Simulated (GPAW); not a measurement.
AlN (P6_3/mmc), treated twice.

```xyz
4
Lattice="3.3121 0.0000 0.0000 -1.6561 2.8684 0.0000 0.0000 0.0000 4.1876" Properties=species:S:1:pos:R:3 pbc="T T T"
Al    0.0000    1.9123    3.1407
Al    1.6561    0.9561    1.0469
N     0.0000    1.9123    1.0469
N     1.6561    0.9561    3.1407
```

The cell and positions are those that the Materials Project relaxed with its own functionals (PBE, PBE+U or r2SCAN), kept fixed. This is not the form that AlN usually takes at ambient conditions.

The first (GPAW, G0W0 on LDA, PAW, 3×3×4 mesh, 118 bands, screening to 120 eV, Godby-Needs plasmon pole) moved the gap on the mesh from 3.26 eV to 4.58 eV.

**Question.** What gap does the second give (GPAW, one-shot PBE0 on LDA, PAW, 3×3×4 mesh, static)?

5.22 eV, that is +0.64 eV from the first. A hybrid holds a fixed share of exchange, and no screening is computed.

The 3×3×4 mesh is coarse for this cell, which bears on the long-range parts of exchange and screening.

Wall times in the study that this comes from, which may hold more runs than are used here (GPAW, AlN, 4 atoms, cutoff 600 eV), all on 4 MPI ranks of Arm Neoverse V1, shared host:

| run | level | k-mesh | bands | screening cutoff | frequencies | wall time |
| --- | --- | --- | --- | --- | --- | --- |
| SCF | LDA | 9×9×6 | – | – | – | 8.3 s |
| states at fixed density | LDA | 3×3×4 | 265 | – | – | 13 s |
| G0W0 | LDA | 3×3×4 | 118 | 120 eV | plasmon pole | 16 s |
| hybrid levels | PBE0 on LDA | 3×3×4 | – | – | – | 3.2 s |

Each time is that of one step. Some steps read the files of earlier runs, which need not all be listed here.

[Paths, hosts, dates, memory and timing lines, banners, echoed tables and standing remarks are left out of the program output.]

[Logs are printed without paths, hosts, clocks, repeated set-up lines and the standing remarks that a program may print on its own settings, such as how far it seeks lower states.]

[Runs of the session that timed out or met a known fault of the program may be left out.]

[Hosts, paths, dates, database ids (printed as entryN), source tags and the programs' standing remarks are cut or masked in the printed files.]
